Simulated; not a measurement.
**Pt (Fm-3m, 1 atom in the cell): relaxing the cell for a phonon run**

It takes space group Fm-3m (No. 225, cubic). The conventional cell has a = 3.918 Å, b = 3.918 Å, c = 3.918 Å, α = 90.00°, β = 90.00°, γ = 90.00°. Nearest to Pt lie 12 Pt at 2.77 Å.

```yaml
method: DFT PBEsol, scalar-relativistic, plane waves, PAW
program: unnamed code
settings_of_one_run: cutoff 420 eV, 20×20×20 k-mesh, Methfessel-Paxton occupations, smearing width 0.2 eV
cost: 3 runs, 6.9 s in all on 4 threads of Arm Neoverse V1, shared host (the runs of this entry)
notes: Spin-orbit coupling is left out, which can matter for the heavy elements here.
space_group_after_relaxation_within_0p01_a: Fm-3m
lattice_constant_a: 3.918 Å
lattice_constant_b: 3.918 Å
lattice_constant_c: 3.918 Å
volume_per_atom: 15.0 Å³
```

The forces vanish by symmetry and the pressure is 0.000 GPa, within the tolerances set. The cell now holds 15.03 Å³/atom. The relaxation keeps the symmetry of its start, so it says nothing on stability against lower symmetry.

[Logs are printed without paths, hosts, clocks, repeated set-up lines and the standing remarks that a program may print on its own settings, such as how far it seeks lower states.]

[Hosts, paths, dates, database ids (printed as entryN), source tags and the programs' standing remarks are cut or masked in the printed files.]
